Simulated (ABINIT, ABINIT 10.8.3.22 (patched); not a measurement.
# AlAs (F-43m): Bethe-Salpeter spectra with ABINIT

Wanted: excitons and ε₂ of AlAs (F-43m), with cost.

Method: LDA and many-body steps on it, plane waves, in ABINIT 10.8.3.22 (patched build).

## 1. The starting structure

The structure is cubic, space group F-43m (No. 216). Conventional cell: a = 5.661 Å, b = 5.661 Å, c = 5.661 Å, α = 90.00°, β = 90.00°, γ = 90.00°. Al has 4 As at 2.45 Å nearest. As has 4 Al at 2.45 Å nearest. Farther neighbours are not listed.

The cell and positions come from the Crystallography Open Database and are kept as given unless a step says otherwise.

## 2. Empty states on the mesh, 4×4×4 mesh, 35 bands

This step: ABINIT 10.8.3.22 (patched build); DFT, LDA, plane waves, norm-conserving pseudopotentials.

The sums over transitions need many empty states on a uniform mesh; this step solves for them.

run.abi reads:

```
acell 3*1.0 Angstrom
rprim 
  -0.000000000000 2.830400000000 2.830400000000
  2.830400000000 0.000000000000 2.830400000000
  2.830400000000 2.830400000000 0.000000000000
ntypat 2
znucl 13 33
natom 2
typat 1 2
xred 
  0.000000000000 0.000000000000 0.000000000000
  0.250000000000 0.250000000000 0.250000000000
pp_dirpath "pseudos"
pseudos "Al.upf, As.upf"
ecut 34
ngkpt 4 4 4
nshiftk 1
shiftk 0 0 0
kptopt 1
chksymbreak 0
iscf -2
irdden 1
istwfk *1
nband 35
nbdbuf 4
tolwfr 1e-09
nstep 60
prtvol 0
indata_prefix "in"
outdata_prefix "out"
tmpdata_prefix "tmp"
```

Command:

```console
> abinit run.abi > log
```

Numbers of over 12 decimals in the logs are rounded to 6 here.

What it wrote:

```text
.Version 10.8.3.22 of ABINIT. v10.8.2 released Aug 2026.

 Symmetries : space group F-4 3 m (#216); Bravais cF (face-center cubic)
[... echo of the input left out ...]
== DATASET  1 ==================================================================
-   mpi_nproc: 1, omp_nthreads: -1 (-1 if OMP is not activated)

--- !DatasetInfo
iteration_state: {dtset: 1, }
dimensions: {natom: 2, nkpt: 8, mband: 35, nsppol: 1, nspinor: 1, nspden: 1, mpw: 2914, }
cutoff_energies: {ecut:  34.0, pawecutdg:  -1.0, }
[...]
0.55365    0.55365    0.55365    0.67473    1.00268    1.00268    1.00268    1.07847
   1.07847    1.08481    1.08481    1.08481    1.15177    1.15177    1.15177    1.44123
   1.46708    1.46722    1.46840
 prteigrs : prtvol=0 or 1, do not print more k-points.

== END DATASET(S) ==============================================================
================================================================================

 -outvars: echo values of variables after computation  --------
            nband          35
             nkpt           8
          spgroup         216
 [... the other variables as echoed above ...]

 Calculation completed.
```

Wall time 32 s (1 MPI rank of Intel Xeon Platinum 8259CL at 2.50GHz (Skylake/Cascade Lake), shared host); peak memory 0.07 GiB.

This step gave:

```yaml
gap: 1.351 eV
k_of_the_valence_top: 0, 0, 0
k_of_the_conduction_bottom: 0.5, 0.5, 0
least_direct_gap: 1.835 eV
k_points_computed: 8
lowest_point_of_the_top_converged_band_above_the_valence_top: 26.70 eV
```

On this mesh the gap is 1.351 eV.

The density comes from a self-consistent run that is not shown.

## 3. Screening, 4×4×4 mesh, 31 bands, screening to 98 eV

The RPA dielectric matrix is built and inverted for each q.

This step: RPA screening on LDA, plane waves, norm-conserving pseudopotentials.

run.abi, as its differences from that of step 2:

```diff
@@ -20,10 +20,11 @@
 chksymbreak 0
-iscf -2
-irdden 1
 istwfk *1
-nband 35
-nbdbuf 4
-tolwfr 1e-09
-nstep 60
-prtvol 0
+occopt 1
+irdwfk 1
+optdriver 3
+nband 31
+ecuteps 3.6
+inclvkb 2
+awtr 1
+symchi 1
 indata_prefix "in"
```

Command:

```console
> abinit run.abi > log
```

What it wrote:

```text
.Version 10.8.3.22 of ABINIT. v10.8.2 released Aug 2026.

 Symmetries : space group F-4 3 m (#216); Bravais cF (face-center cubic)
[... echo of the input left out ...]
== DATASET  1 ==================================================================
-   mpi_nproc: 1, omp_nthreads: -1 (-1 if OMP is not activated)

--- !DatasetInfo
iteration_state: {dtset: 1, }
dimensions: {natom: 2, nkpt: 8, mband: 31, nsppol: 1, nspinor: 1, nspden: 1, mpw: 2914, }
cutoff_energies: {ecut:  34.0, pawecutdg:  -1.0, }
[...]
--------------------------------------------------------------------------------
[... chi0 elements left out ...]
 For q-point:  0.000010 0.000020 0.000030
  dielectric constant =  15.6066
  dielectric constant without local fields =  17.5315

  Average fulfillment of the sum rule on Im[epsilon] for q-point    1 :     31.46  [%]
[... wings left out ...]
  q-point number  2        q = ( 0.250000, 0.000000, 0.000000) [r.l.u.]
--------------------------------------------------------------------------------
[... chi0 elements left out ...]
  Average fulfillment of the sum rule on Im[epsilon] for q-point    2 :     45.26  [%]

 [... 6 further q-points ...]
```

Elapsed: 21 s, on 1 MPI rank; peak memory 0.16 GiB.

This step gave:

```yaml
eps_infinity_with_local_fields_on_this_mesh_along_the_program_s_q_direction: 15.61
the_same_without_local_fields: 17.53
plasma_frequency: 23.39 eV
plane_waves_in_the_screening_matrix: 113
```

Local fields lower ε∞ by 11 %. On a Γ-centred mesh this coarse the value itself is usually too large, while a short band sum pulls it down.

## 4. Self-energy, 4×4×4 mesh, 31 bands, screening to 98 eV

The self-energy is evaluated for the states that the input lists, and the levels follow from it, in one-shot runs by the linearised quasiparticle equation.

This step: G0W0 on LDA, plane waves, norm-conserving pseudopotentials.

run.abi, as its differences from that of step 3:

```diff
@@ -23,8 +23,17 @@
 irdwfk 1
-optdriver 3
+optdriver 4
 nband 31
+gwcalctyp 0
+ecutsigx 34
+symsigma 1
+nkptgw 2
+kptgw 
+  0.0000000000 0.0000000000 0.0000000000
+  0.5000000000 0.5000000000 0.0000000000
+bdgw 
+  7 13
+  8 11
 ecuteps 3.6
-inclvkb 2
-awtr 1
-symchi 1
+irdscr 1
+ppmodel 1
 indata_prefix "in"
```

Command:

```console
> abinit run.abi > log
```

What it wrote:

```text
.Version 10.8.3.22 of ABINIT. v10.8.2 released Aug 2026.

 Symmetries : space group F-4 3 m (#216); Bravais cF (face-center cubic)
[... echo of the input left out ...]
== DATASET  1 ==================================================================
-   mpi_nproc: 1, omp_nthreads: -1 (-1 if OMP is not activated)

--- !DatasetInfo
iteration_state: {dtset: 1, }
dimensions: {natom: 2, nkpt: 8, mband: 31, nsppol: 1, nspinor: 1, nspden: 1, mpw: 2914, }
cutoff_energies: {ecut:  34.0, pawecutdg:  -1.0, }
[...]
Band     E0 <VxcDFT>   SigX SigC(E0)      Z dSigC/dE  Sig(E)    E-E0       E
[...]
10   5.060  -8.534  -4.576  -3.350   0.802  -0.246  -8.046   0.488   5.548
       11   5.922  -9.156  -5.076  -3.308   0.800  -0.250  -8.538   0.618   6.540

== END DATASET(S) ==============================================================
================================================================================

 -outvars: echo values of variables after computation  --------
           etotal      0.0000000000E+00
            nband          31
             nkpt           8
          spgroup         216
 [... the other variables as echoed above ...]

 Calculation completed.
```

It took 8.1 s on 1 MPI rank; peak memory 0.18 GiB.

This step gave:

| Quantity | Value |
| --- | --- |
| G0W0 gap on the points computed | 2.182 eV |
| starting gap on the mesh | 1.351 eV |
| k of the valence top | 0, 0, 0 |
| k of the conduction bottom | 0.5, 0.5, 0 |
| least direct G0W0 gap on the computed points | 2.868 eV |

The gap on the mesh goes from 1.35 eV to 2.18 eV, a correction of +0.83 eV.

The gap opens by 0.831 eV; the next steps shift the empty bands rigidly by 0.831 eV. The least direct G0W0 gap is 2.868 eV, so this shift leaves the direct transitions −0.20 eV off.

## 5. Excitons

Optical absorption needs the electron-hole interaction, solved here in a basis of vertical transitions on the mesh.

This step: Bethe-Salpeter equation on LDA with a scissors shift, plane waves, norm-conserving pseudopotentials.

run.abi, as its differences from that of step 4:

```diff
@@ -23,17 +23,17 @@
 irdwfk 1
-optdriver 4
-nband 31
-gwcalctyp 0
-ecutsigx 34
-symsigma 1
-nkptgw 2
-kptgw 
-  0.0000000000 0.0000000000 0.0000000000
-  0.5000000000 0.5000000000 0.0000000000
-bdgw 
-  7 13
-  8 11
+optdriver 99
+bs_calctype 1
+mbpt_sciss 0.831 eV
+bs_loband 7
+nband 13
+bs_exchange_term 1
+bs_coulomb_term 11
+bs_coupling 0
+bs_algorithm 1
+bs_freq_mesh 0 9 0.05 eV
+zcut 0.15 eV
 ecuteps 3.6
+ecutwfn 17
+inclvkb 2
 irdscr 1
-ppmodel 1
 indata_prefix "in"
```

Command:

```console
> abinit run.abi > log
```

What it wrote:

```text
.Version 10.8.3.22 of ABINIT. v10.8.2 released Aug 2026.

 Symmetries : space group F-4 3 m (#216); Bravais cF (face-center cubic)
[... echo of the input left out ...]
== DATASET  1 ==================================================================
-   mpi_nproc: 1, omp_nthreads: -1 (-1 if OMP is not activated)

--- !DatasetInfo
iteration_state: {dtset: 1, }
dimensions: {natom: 2, nkpt: 8, mband: 13, nsppol: 1, nspinor: 1, nspden: 1, mpw: 1036, }
cutoff_energies: {ecut:  17.0, pawecutdg:  -1.0, }
electrons: {nelect:   1.80000000E+01, charge:   0.00000000E+00, occopt:   1.00000000E+00, tsmear:   1.00000000E-02, }

 Exciton: Calculation of dielectric properties by solving the Bethe-Salpeter equation
 in frequency domain and reciprocal space on a transitions basis set.
 Based on a program developed by L. Reining, V. Olevano, F. Sottile,
 S. Albrecht, and G. Onida. Incorporated in ABINIT by M. Giantomassi.

.Using double precision arithmetic ; gwpc =  8

[... cell and pseudopotentials left out ...]
--------------------------------------------------------------------------------

 ==== K-mesh for the wavefunctions ====
 Number of points in the irreducible wedge :     8
[... list of points left out ...]
 Together with 24 symmetry operations and time-reversal symmetry
 yields    64 points in the full Brillouin Zone.

 ==== Q-mesh for the screening function ====
 Number of points in the irreducible wedge :     8
[... list of points left out ...]
 Together with 24 symmetry operations and time-reversal symmetry
 yields    64 points in the full Brillouin Zone.

 vcoul_init : cutoff-mode = AUXILIARY_FUNCTION
 q-points for optical limit:   1
     1)      0.000010    0.000020    0.000030
 setmesh: FFT mesh size selected  =    24x   24x   24
          total number of points  =        13824

 ==== Fundamental parameters for the solution of the Bethe-Salpeter equation: ====
 Algorithm: Direct diagonalization.
 Dimension of the v, W matrices,  npweps  = 113
 Cutoff for the wavefunctions,    npwwfn  = 965
 Number of k-points in the IBZ,   nkibz   = 8
 Highest empty band included,     nband   = 13
 === Spin UP ===
 Number of resonant transitions          768
 Lowest occupied state                   7
 Highest occupied state                  9
 Lowest unoccupied state                 10
 Highest unoccupied state                13
 Minimum frequency [eV]           Emin    =   0.00
 Maximum frequency [eV]           Emax    =   9.00
 Frequency step [eV]              dE      =   0.05
 Lorentzian broadening [eV]       eta     =   0.15
 RPA L0 with KS energies and KS wavefunctions
 Scissors operator energy [eV] =          0.83
 Local fields effects (v term) included
 Excitonic effects (W term) included
 Full W_GG' included
 W is read from an external SCR file
 Resonant-only calculation (Hermitian case)

 Calculating epsilon_Macro(q-->0,w), along the following directions:
 q = (  0.982961  0.000000  0.000000) [r.l.u.]
 q = (  0.000000  0.982961  0.000000) [r.l.u.]
 q = (  0.000000  0.000000  0.982961) [r.l.u.]
 q = (  0.000000  0.851269  0.851269) [r.l.u.]
 q = (  0.851269  0.000000  0.851269) [r.l.u.]
 q = (  0.851269  0.851269  0.000000) [r.l.u.]
 Number of electrons calculated from density =   17.6258; Expected =   18.0000
 average of density, n =  0.057594
 r_s =    1.6064
 omega_plasma =   23.1497 [eV]

. Writing resonant excitonic Hamiltonian on file out_BSR; file size=   0.00 [Gb].
 Direct diagonalization of the resonant excitonic Hamiltonian, Matrix size= 768
. Using LAPACK sequential version.
 Excitonic eigenvalues in eV up to n=   32
   2.49051   2.49221   2.49329   3.42868   3.43961   3.44015   3.45858   3.46627
   3.46720   3.49162   3.49370   3.59249   3.59365   3.62037   3.62857   3.62892
   3.63403   3.63954   3.63976   3.64034   3.64120   3.64216   3.64526   3.64598
   3.64718   3.64772   3.64806   4.16406   4.17267   4.17432   4.18658   4.18829

 First excitonic eigenvalue=    2.49 [eV]
 Last  excitonic eigenvalue=   16.33 [eV]

 GW  direct gap       2.67  0.00 [eV]
 EXC direct gap       2.49  0.00 [eV]
 EXC binding energy   0.18  0.00 [eV]

 Excitonic eigenvalues up to the GW energy gap [eV]
  1 (  2.49  0.00)
  2 (  2.49  0.00)
  3 (  2.49  0.00)

 Macroscopic dielectric function:
 omega [eV] <KS_RPA_nlf>  <GW_RPA_nlf>  <BSE>
   0.0000  17.4676   0.0000  14.1482   0.0000  15.6345  -0.0000
   0.0500  17.4721   0.0274  14.1502   0.0121  15.6373   0.0173
   0.1000  17.4856   0.0549  14.1563   0.0242  15.6459   0.0347
   0.1500  17.5082   0.0827  14.1663   0.0364  15.6603   0.0522
   0.2000  17.5399   0.1110  14.1804   0.0487  15.6804   0.0699
   0.2500  17.5810   0.1398  14.1985   0.0611  15.7065   0.0877
   0.3000  17.6317   0.1695  14.2208   0.0737  15.7384   0.1059
   0.3500  17.6922   0.2000  14.2473   0.0864  15.7764   0.1244
   0.4000  17.7629   0.2317  14.2780   0.0994  15.8206   0.1433
   0.4500  17.8440   0.2647  14.3130   0.1126  15.8710   0.1627

 Writing KS-RPA macroscopic dielectric function without local fields to file: out_RPA_NLF_MDF
 Writing GW-RPA macroscopic dielectric function without local fields to file: out_GW_NLF_MDF
 Writing EXC Macroscopic dielectric function to file: out_EXC_MDF

== END DATASET(S) ==============================================================
================================================================================

 -outvars: echo values of variables after computation  --------
           etotal      0.0000000000E+00
            nband          13
             nkpt           8
          spgroup         216
 [... the other variables as echoed above ...]

 Calculation completed.
```

Elapsed: 89 s, on 1 MPI rank; peak memory 0.09 GiB.

Numbers from this step:

```yaml
direct_gap_of_the_transition_levels: 2.666 eV
transitions_in_the_window: 768
first_strong_exciton_over_a_fiftieth_of_the_strongest_listed: 2.491 eV
lowest_state: 2.491 eV
binding_of_the_lowest_state_below_the_direct_gap: 0.1753 eV
coulomb_term_of_one_mesh_cell: 0.1837 eV
```

The binding is 0.95 times the screened Coulomb term of one mesh cell (0.18 eV), so it is not shown settled.

The lowest state lies at 2.491 eV, 0.175 eV under the direct gap.

Lines within 3 meV are set at the lowest of them, and the highest group, which the list may cut short, is left out. Lines of the exciton spectrum (strongest = 100):

```tsv
position (eV)	lines merged	oscillator strength, relative
2.490	3	80
3.429	1	68
3.440	2	100
3.459	1	0.1
3.466	2	3.3
3.492	2	15
3.592	2	30
3.620	1	11
```

The ε₂ has structure finer than the step of the table below, so its rows give means over 0.2 eV, whole bins alone (the curve runs from 0 to 9 eV). Peaks (eV: height): BSE 2.50: 24.5, 3.45: 60.2, 4.75: 45.1, 6.05: 14.1; no electron-hole interaction 2.65: 16.4, 3.75: 48.0, 4.95: 60.0, 6.20: 19.4; Kohn-Sham, no shift 1.85: 16.4, 2.95: 48.0, 4.10: 59.3, 5.40: 19.3.

Mean over the three Cartesian directions of q; broadening 0.15 eV; transition window only. Limits: finite bands, cutoff and mesh; exchange with frozen shells missing; no spin-orbit coupling; coarse k mesh; exciton not shown settled in the k mesh. ε₂ against photon energy; means over each step:

```tsv
photon energy (eV)	BSE	no electron-hole interaction	Kohn-Sham, no shift
0.2	0.0703	0.0488	0.111
0.4	0.144	0.0996	0.233
0.6	0.226	0.154	0.377
0.8	0.321	0.216	0.565
1.0	0.437	0.289	0.842
1.2	0.589	0.378	1.32
1.4	0.800	0.494	2.36
1.6	1.12	0.655	5.71
1.8	1.67	0.898	14.2
2.0	2.84	1.32	9.23
2.2	6.23	2.21	5.19
2.4	17.8	4.92	6.22
2.6	17.5	13.3	13.0
2.8	8.40	10.6	35.0
3.0	9.03	5.43	40.5
3.2	19.7	5.87	17.3
3.4	51.0	11.2	12.9
3.6	40.2	30.9	15.6
3.8	16.8	43.2	24.5
4.0	12.0	19.7	44.8
4.2	16.2	12.7	52.8
4.4	23.2	15.3	26.3
4.6	36.2	22.3	11.2
4.8	40.6	40.8	8.01
5.0	22.2	55.2	10.8
5.2	9.75	30.2	13.1
5.4	5.84	12.6	18.1
5.6	6.78	8.02	9.99
5.8	8.44	10.4	4.41
6.0	12.8	12.5	2.72
6.2	9.73	18.1	2.14
6.4	4.43	11.5	1.90
6.6	2.70	4.88	2.72
6.8	1.96	2.90	3.45
7.0	1.63	2.21	1.95
7.2	1.74	1.90	1.41
7.4	2.83	2.51	1.94
7.6	2.37	3.56	2.46
7.8	1.40	2.16	3.18
8.0	1.36	1.43	2.52
8.2	1.96	1.81	2.15
8.4	2.39	2.43	3.02
8.6	2.87	3.06	3.34
8.8	2.19	2.70	2.82
```

## 6. Triplet (no exchange term)

run.abi, as its differences from that of step 5:

```diff
@@ -28,3 +28,3 @@
 nband 13
-bs_exchange_term 1
+bs_exchange_term 0
 bs_coulomb_term 11
@@ -32,3 +32,3 @@
 bs_algorithm 1
-bs_freq_mesh 0 9 0.05 eV
+bs_freq_mesh 0 7 0.05 eV
 zcut 0.15 eV
```

Command:

```console
> abinit run.abi > log
```

What it wrote:

```text
.Version 10.8.3.22 of ABINIT. v10.8.2 released Aug 2026.

 Symmetries : space group F-4 3 m (#216); Bravais cF (face-center cubic)
[... echo of the input left out ...]
== DATASET  1 ==================================================================
-   mpi_nproc: 1, omp_nthreads: -1 (-1 if OMP is not activated)

--- !DatasetInfo
iteration_state: {dtset: 1, }
dimensions: {natom: 2, nkpt: 8, mband: 13, nsppol: 1, nspinor: 1, nspden: 1, mpw: 1036, }
cutoff_energies: {ecut:  17.0, pawecutdg:  -1.0, }
electrons: {nelect:   1.80000000E+01, charge:   0.00000000E+00, occopt:   1.00000000E+00, tsmear:   1.00000000E-02, }

 Exciton: Calculation of dielectric properties by solving the Bethe-Salpeter equation
 in frequency domain and reciprocal space on a transitions basis set.
 Based on a program developed by L. Reining, V. Olevano, F. Sottile,
 S. Albrecht, and G. Onida. Incorporated in ABINIT by M. Giantomassi.

.Using double precision arithmetic ; gwpc =  8

[... cell and pseudopotentials left out ...]
--------------------------------------------------------------------------------

 ==== K-mesh for the wavefunctions ====
 Number of points in the irreducible wedge :     8
[... list of points left out ...]
 Together with 24 symmetry operations and time-reversal symmetry
 yields    64 points in the full Brillouin Zone.

 ==== Q-mesh for the screening function ====
 Number of points in the irreducible wedge :     8
[... list of points left out ...]
 Together with 24 symmetry operations and time-reversal symmetry
 yields    64 points in the full Brillouin Zone.

 vcoul_init : cutoff-mode = AUXILIARY_FUNCTION
 q-points for optical limit:   1
     1)      0.000010    0.000020    0.000030
 setmesh: FFT mesh size selected  =    24x   24x   24
[...]
q = (  0.851269  0.851269  0.000000) [r.l.u.]
 Number of electrons calculated from density =   17.6258; Expected =   18.0000
 average of density, n =  0.057594
 r_s =    1.6064
 omega_plasma =   23.1497 [eV]

. Writing resonant excitonic Hamiltonian on file out_BSR; file size=   0.00 [Gb].
 Direct diagonalization of the resonant excitonic Hamiltonian, Matrix size= 768
. Using LAPACK sequential version.
 Excitonic eigenvalues in eV up to n=   32
   2.46222   2.46436   2.46545   3.35626   3.37657   3.37739   3.43679   3.44396
   3.44482   3.47673   3.47862   3.57245   3.57352   3.61029   3.62056   3.62088
   3.62798   3.63056   3.63090   3.63835   3.63925   3.64023   3.64433   3.64498
   3.64562   3.64677   3.64733   4.14488   4.14730   4.15042   4.15384   4.17364

 First excitonic eigenvalue=    2.46 [eV]
 Last  excitonic eigenvalue=   16.30 [eV]

 GW  direct gap       2.67  0.00 [eV]
 EXC direct gap       2.46  0.00 [eV]
 EXC binding energy   0.20  0.00 [eV]

 Excitonic eigenvalues up to the GW energy gap [eV]
  1 (  2.46  0.00)
  2 (  2.46  0.00)
  3 (  2.47  0.00)

 Macroscopic dielectric function:
 omega [eV] <KS_RPA_nlf>  <GW_RPA_nlf>  <BSE>
   0.0000  17.4676   0.0000  14.1482   0.0000  16.7369  -0.0000
   0.0500  17.4721   0.0274  14.1502   0.0121  16.7402   0.0202
   0.1000  17.4856   0.0549  14.1563   0.0242  16.7503   0.0406
[...]
0.4000  17.7629   0.2317  14.2780   0.0994  16.9543   0.1676
   0.4500  17.8440   0.2647  14.3130   0.1126  17.0133   0.1904

 Writing KS-RPA macroscopic dielectric function without local fields to file: out_RPA_NLF_MDF
 Writing GW-RPA macroscopic dielectric function without local fields to file: out_GW_NLF_MDF
 Writing EXC Macroscopic dielectric function to file: out_EXC_MDF

== END DATASET(S) ==============================================================
================================================================================

 -outvars: echo values of variables after computation  --------
           etotal      0.0000000000E+00
            nband          13
             nkpt           8
          spgroup         216
 [... the other variables as echoed above ...]

 Calculation completed.
```

The job ended after 79 s (1 MPI rank; peak memory 0.09 GiB).

The lowest triplet lies at 2.462 eV; without spin-orbit coupling triplets are dark, so no spectrum is read.

(Continued in part 2 of 3.)

[Paths, hosts, dates, memory and timing lines, banners, echoed tables and standing remarks are left out of the program output.]

[Logs are printed without paths, hosts, clocks, repeated set-up lines and the standing remarks that a program may print on its own settings, such as how far it seeks lower states.]

[Runs of the session that timed out or met a known fault of the program may be left out.]

[Hosts, paths, dates, database ids (printed as entryN), source tags and the programs' standing remarks are cut or masked in the printed files.]

[G0W0 gaps are taken among the corrected bands and points alone; a level outside them can change the order at an edge.]

[Where the unnamed code stands beside ABINIT at settings called matched, ABINIT's density can come from a denser mesh and the files from another edition; pairs whose starting gaps differed by over 0.03 eV were left out, so agreement reads better than it is.]
